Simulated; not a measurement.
# SiC (F-43m): Ag_Si, q = +1, part 2 of 2

One charge state (+1) of a substitutional impurity in SiC (F-43m), run in a cell of 54 host atoms with 1 Si taken out and 1 Ag put in.

Plane-wave PAW DFT, r2SCAN; relaxation and single points of a defect supercell at fixed charge in a uniform background.

So far: Set-up; Relaxation, r2SCAN.

### 3. Single point

Level of this step: plane-wave PAW DFT, r2SCAN; single point of a charged defect supercell on the structure relaxed with r2SCAN; PAW set soft_1.

This run also reports how far each state near the gap is spread.

qp1.point/input.yaml

```yaml
crystal:
  checkpoint: "../qp1.relax.run"
  host: checkpoint
total_charge: 1
basis:
  ecutwfc: 500
  xc_grid: 2
hamiltonian:
  xc: r2scan
  pseudopotentials: { kind: paw, paw: { folder: soft_1 } }
kpoints:
  mp_grid: { grid: [2, 2, 2], shift: [0.5, 0.5, 0.5] }
scf:
  occupations: { method: fixed }
  max_iter: 60
output:
  forces: true
  eigenvalues: true
  charged_corrections:
    epsilon: 7.06
    static_epsilon: 10.43
    defect_position: [0.333333, 0.666667, 0.666667]
  eigenstates: { localisation: true }
  populations: true
  band_densities: [{ bands: [v1, v1] }, { bands: [c1, c1] }]
  write_density: true
  write_potential: true
  volumetric_format: npy
checkpoint:
  read: "../qp1.relax.run"
  write: "../qp1.point.run"
  compress: false
  write_wavefunctions: false
  write_every: 100000
```

On the command line:

```console
> dft run input.yaml --threads 4 --pin off --max-ram 7536MiB --backend cpu --events-out ev --progress --plain --runs-dir out
```

Numbers of over 12 decimals in the logs are rounded to 6 here.

What it wrote:

```text
[...]
crystal.checkpoint: the structure is that of <dir>, a `relax` run, at its step 5: its result, under r2scan at a charge of 1 e; 54 atoms read, 0 with a starting moment; crystal.structure_sha256 for this input is
[...]
Crystal: 54 atoms, lattice volume = 558.142 Å³
Basis set: ecut = 500 eV, 14163 PW (Γ), exchange–correlation on 144×144×144 points (8 copies of the dense FFT grid, shifted against one another)
Bands: 169, of which v1, the nominal top of the filled ones, is band 115 counted from 1 (114 counted from 0)
Symmetry: 1 space group operations
[...]
k-points: 4 of 8 (time reversal used)
[...]
Stability of the state it starts from, as read at its close in the unpolarized treatment: not read negative (Ritz values of 1 − χ₀K, real part plus size of imaginary part, from 1.1 to 1.9, by its mixing steps under no symmetry)
[...]
SCF iter   1: F=—  HF=-31034.404043 eV  |F-HF|=—  |Δ(HF+E_count)|=         —  Δρ=5.99e-7  dr2=1.81e-9  dr2_τ=2.38e-10  ethr=2.49e-12  ⟨swp⟩=3.0  Hψ=1597  notcnv=0
[...]
SCF iter   2: F=-31034.404043 eV  HF=-31034.404043 eV  |F-HF|=4.04e-10  |Δ(HF+E_count)|=  6.73e-10  Δρ=3.76e-7  dr2=6.61e-10  dr2_τ=1.98e-11  ethr=1.00e-12  ⟨swp⟩=7.0  Hψ=3116  notcnv=0
SCF 1 converged in 2 iterations: F = -31034.404043 eV  dr2 = 6.61e-10
[...]
SCF converged after 2 iterations
Free energy (F): -31034.404043 eV
[...]
Internal energy: -31034.404043 eV  (E = F + TS)
E sigma→0 (E₀):  -31034.404043 eV
Fermi energy:    10.204473 eV
[...]
--- Forces (eV/Å), atoms counted from 1 ---
  atom   1  Si    -0.00236707     0.00171047    -0.00123177
  atom   2  C      0.00031403     0.00065645     0.00014347
  [... 15 atoms left out ...]
  atom  18  C     -0.00037835     0.00395395     0.00119692
  [... 2 atoms left out ...]
  atom  21  Si    -0.00135905    -0.00153932     0.00297804
  [... 1 atom left out ...]
  atom  23  Si    -0.00065520     0.00293502     0.00165766
  [... 6 atoms left out ...]
  atom  30  C      0.00380415     0.00097146     0.00372821
  atom  31  Si    -0.00197109    -0.00034187    -0.00363540
  [... 2 atoms left out ...]
  atom  34  C      0.00031246     0.00242989     0.00046947
  atom  35  Ag    -0.00028591    -0.00277246     0.00133963
  atom  36  C     -0.00209103     0.00390960     0.00286618
  [... 14 atoms left out ...]
  atom  51  Si     0.00020374    -0.00546245     0.00775959
  [... 1 atom left out ...]
  atom  53  Si     0.00154901    -0.00447365    -0.00034688
  [... 1 atom left out ...]
  max |Σ_I F_I| component: 9.56e-3 eV/Å
--- Charged-cell corrections in eV (Makov–Payne, q = +1.000 e, ε = 7.060 of the electrons, 10.430 with the ions) ---
[...]
E_corr1          = +0.357746  (monopole, q²α_M/2εL)
  F Makov-Payne    = n/a  (the rows are of the electrons' constant alone; dft place-levels tells what screens the charge)
[...]
--- Band table (eV) ---
[...]
[... further k-points left out ...]
--- Löwdin populations: 54 sites ---
  site symbol       q [e]
     0     Si      2.9299
     1      C      4.9603
  [... 15 atoms left out ...]
    17      C      4.8731
  [... 2 atoms left out ...]
    20     Si      2.9477
  [... 1 atom left out ...]
    22     Si      2.9425
  [... 6 atoms left out ...]
    29      C      4.8732
    30     Si      2.9425
  [... 2 atoms left out ...]
    33      C      4.8731
    34     Ag     17.9901
    35      C      4.8664
  [... 14 atoms left out ...]
    50     Si      2.9478
  [... 1 atom left out ...]
    52     Si      2.9426
  [... 1 atom left out ...]
  spilling = 0.009592 (of n_electrons = 230.000000)
--- Band densities, each state counted as filled ---
  window                                       electrons  max residual (eV)  cut levels
  bands: [v1, v1]                               2.000000             1.2e-9           0
  bands: [c1, c1]                               2.000000             2.8e-5           1
```

Run time: 22 s. Hardware: 4 threads of Arm Neoverse V2, shared host; peak memory 2.5 GiB.

States next to the filling edge at the first k-point, on the run's own zero (eigenstates.tsv). The participation number counts the atoms that a state is spread over, of 54; bands count from 0.

| spin | band | energy (eV) | occupation | participation | largest share on | share |
| --- | --- | --- | --- | --- | --- | --- |
| both | 109 | 8.786 | 2.00 | 32.6 | C10 | 0.06 |
| both | 110 | 8.921 | 2.00 | 36.9 | C36 | 0.05 |
| both | 111 | 8.921 | 2.00 | 36.9 | C54 | 0.05 |
| both | 112 | 9.369 | 2.00 | 33.0 | C10 | 0.05 |
| both | 113 | 9.369 | 2.00 | 33.0 | C10 | 0.05 |
| both | 114 | 10.204 | 2.00 | 6.9 | C36 | 0.31 |
| both | 115 | 10.660 | 0.00 | 7.6 | C30 | 0.25 |
| both | 116 | 10.660 | 0.00 | 7.6 | C34 | 0.27 |
| both | 117 | 12.623 | 0.00 | 48.8 | Si9 | 0.03 |
| both | 118 | 12.683 | 0.00 | 48.0 | Si9 | 0.03 |
| both | 119 | 12.683 | 0.00 | 48.0 | Si9 | 0.03 |

Under r2SCAN at the first k-point of a 2×2×2 shifted mesh, the highest filled state is spread over 7 of 54 atoms, and the lowest empty one, 0.46 eV above it, is spread over 8 of 54 atoms.

Valence electrons by atom (Löwdin), nearest atoms first, with the excess over far atoms of the same element, which can also hold differences between inequivalent host sites (the log counts sites from 0):

| atom | distance from the centre (Å) | electrons | excess |
| --- | --- | --- | --- |
| Ag35 | 0.02 | 17.990 | - |
| C36 | 2.11 | 4.866 | -0.080 |
| C34 | 2.12 | 4.873 | -0.073 |
| C30 | 2.13 | 4.873 | -0.073 |
| C18 | 2.13 | 4.873 | -0.073 |
| Si53 | 3.09 | 2.943 | 0.012 |
| Si51 | 3.10 | 2.948 | 0.018 |
| Si23 | 3.10 | 2.942 | 0.012 |

Smooth density of the highest filled band in the ac plane at fractional y = 0.667, through the centre, with atoms of Si and Ag within 0.45 Å of it.

Ten steps, logarithmic in the rise over the least value, from '_' (0.00 Å⁻³) to '@' (0.26 Å⁻³), each cell a mean:
```
..__..________................________________..::::
::..::::........::::--::::..__________________..::--
::::------::::::----------::..____..____..____..::--
--::======--------========--::..................::--
----++++++==++++====++++====--::..::--::::--::..::--
----==**++--++****====**++==----::::----::----::..::
::::--++++--**%%%%##====++==----....----::::----::..
__..::--====**%%@@@@##++====--::..__..::::....::::__
____..::::==++##@@@@%%**==--::::..____....____....__
________..::==++##%%##**++--::....__________________
__________..::============--::..____________________
____________..::--====++====--..____________________
______________..::==++**++==--::____________________
________________..::==++++==--::..____....__________
__________________..::----::::....____....__________
__________________..::------::::..__________________
__________________....::--------::..________________
________________..::::..::::::::::..__..____________
________________..::--::....................________
__________________::----::..________..::::::..______
________________....::----::..______..::----::..____
__....__________..::----::....________..::--::..____
__..____________..::------..____________..........__
__________________..::::::....________________..____
```
Columns run along a (9.2 Å), rows up along c (9.2 Å). Atoms in or near the plane, at fractional coordinates: Si at (0.00, 0.00), Si at (0.00, 0.33), Si at (0.00, 0.67), Si at (0.33, 0.00), Si at (0.33, 0.33), Ag at (0.33, 0.67), Si at (0.67, 0.00), Si at (0.67, 0.33), Si at (0.67, 0.67).

Smooth density of the lowest empty band in the ac plane at fractional y = 0.667, through the centre, with atoms of Si and Ag within 0.45 Å of it.

Values in Å⁻³, 13 rows by 16 columns, each cell a mean:
```
0.00 0.00 0.00 0.00 0.00 0.00 0.00 0.01 0.00 0.00 0.00 0.00 0.00 0.00 0.00 0.00
0.01 0.01 0.01 0.01 0.01 0.02 0.01 0.01 0.01 0.00 0.00 0.00 0.00 0.00 0.00 0.01
0.01 0.01 0.02 0.01 0.02 0.03 0.06 0.04 0.01 0.01 0.00 0.01 0.01 0.01 0.01 0.01
0.01 0.01 0.02 0.01 0.06 0.12 0.05 0.06 0.02 0.01 0.00 0.01 0.02 0.01 0.01 0.00
0.00 0.00 0.01 0.03 0.08 0.16 0.08 0.02 0.02 0.01 0.00 0.00 0.01 0.00 0.00 0.00
0.00 0.00 0.00 0.01 0.03 0.04 0.02 0.01 0.01 0.00 0.00 0.00 0.00 0.00 0.00 0.00
0.00 0.00 0.00 0.00 0.01 0.01 0.02 0.02 0.01 0.00 0.00 0.00 0.00 0.00 0.00 0.00
0.00 0.00 0.00 0.00 0.00 0.00 0.01 0.01 0.01 0.00 0.00 0.00 0.00 0.00 0.00 0.00
0.00 0.00 0.00 0.00 0.00 0.00 0.01 0.01 0.01 0.00 0.00 0.00 0.00 0.00 0.00 0.00
0.00 0.00 0.00 0.00 0.00 0.00 0.01 0.01 0.00 0.00 0.00 0.00 0.00 0.00 0.00 0.00
0.00 0.00 0.00 0.00 0.00 0.00 0.01 0.01 0.00 0.00 0.00 0.01 0.00 0.00 0.00 0.00
0.00 0.00 0.00 0.00 0.00 0.01 0.02 0.01 0.00 0.00 0.00 0.00 0.00 0.00 0.00 0.00
0.00 0.00 0.00 0.00 0.00 0.00 0.01 0.01 0.00 0.00 0.00 0.00 0.00 0.00 0.00 0.00
```
Columns run along a (9.2 Å), rows up along c (9.2 Å). Atoms in or near the plane, at fractional coordinates: Si at (0.00, 0.00), Si at (0.00, 0.33), Si at (0.00, 0.67), Si at (0.33, 0.00), Si at (0.33, 0.33), Ag at (0.33, 0.67), Si at (0.67, 0.00), Si at (0.67, 0.33), Si at (0.67, 0.67).

Electrostatic potential energy in the ac plane at fractional y = 0.667, through the centre, with atoms of Si and Ag within 0.45 Å of it. With pseudopotentials it is smooth inside the atoms' cores, unlike the true potential.

Ten even steps from '0' (-25 eV) to '9' (11 eV), each cell a mean:
```
30279972130489960320699840
10379997311589996201699985
77789999876799999866899999
98899999998889999988899999
87789987898778988986589888
67789742368878743477568633
14899722325898710126788401
51589832752699821622799604
40279962352389961320599831
10379996321389996201589984
76789999855689999866799998
98889999998899999987899999
98568988898889988986589888
57657853478778843477568633
14778720116778710126788501
61489831531789821622799604
41279971230489961320599840
10379996200589996201589984
76789999866799999866799999
98889999998899999988899999
98568988887579988986589878
57657842367558742477568622
03778720115778610026788401
61489841640699822722899604
```
Columns run along a (9.2 Å; values clipped at the 3rd and 97th percentile), rows up along c (9.2 Å). Atoms in or near the plane, at fractional coordinates: Si at (0.00, 0.00), Si at (0.00, 0.33), Si at (0.00, 0.67), Si at (0.33, 0.00), Si at (0.33, 0.33), Ag at (0.33, 0.67), Si at (0.67, 0.00), Si at (0.67, 0.33), Si at (0.67, 0.67).

From the caveats of place-levels on the r2SCAN run of this state at a 2×2×2 shifted mesh, each cut to its opening words:

- charge +1: its alignment with the host at atomic sites is doubtful: the mean over the far sites moves by -0.1455 eV from their farther parts to their nearer, more than [...]

### 4. Results

```yaml
charge: +1
total_moment: none, the run has no spin polarisation
energy_gained_in_the_first_finished_relaxation_of_this_state_as_set_up: 3.57 eV, from the randomly displaced start
largest_displacement_from_the_ideal_sites: 0.24 Å
neighbours_of_ag35: C 2.12, C 2.12, C 2.12, C 2.13, Si 3.09, Si 3.09, Si 3.09, Si 3.10, Si 3.10, Si 3.10, Si 3.10, Si 3.10, Si 3.10, Si 3.11 Å
correction_by_place_levels_image_charge_and_alignment_r2scan: 0.42 eV
move_of_ag35_off_its_site: 0.02 Å
highest_filled_state_at_the_first_k_point: spread over 7 of 54 atoms
lowest_empty_state_at_the_first_k_point: 0.46 eV above it, spread over 8 of 54 atoms
```

**Reading.** At charge +1 the cell relaxes by 3.57 eV from its start (a figure that depends in part on that start) in its first finished relaxation; after the last one (r2SCAN) atoms stand up to 0.24 Å from the ideal sites; at the first k-point the highest filled state is spread over 7 of 54 atoms and the lowest empty one lies 0.46 eV above it. place-levels (r2SCAN) holds charge +1 at 0 μB (lowest) and 2 μB (0.28 eV over the lowest), and puts (+1/0) at 0.58 eV above the valence top, with a gap of 1.71 eV. The energy fell by 3.575 eV from the randomly displaced start; against the sites as typed, C30 ends farthest off, by 0.24 Å, once the mean shift is taken out. Against a neutral run at the same places, place-levels reads the difference in charge as narrow (1.21 Å where it is widest against the cell, wide from 1.31 Å); the carrier so read can be that of either run. What this leaves open: r2SCAN makes the gap too small and tends to spread out bound carriers; spin–orbit coupling, which can matter with heavy atoms, is left out.

[Logs are printed without paths, hosts, clocks, repeated set-up lines and the standing remarks that a program may print on its own settings, such as how far it seeks lower states.]

[Hosts, paths, dates, database ids (printed as entryN), source tags and the programs' standing remarks are cut or masked in the printed files.]

[A defect's name tells the site on which it was built; relaxed atoms can leave that site.]

[For some hosts the program warned that the k-mesh of the response run may be too coarse for force constants and the static dielectric constant; such warnings are not shown here.]
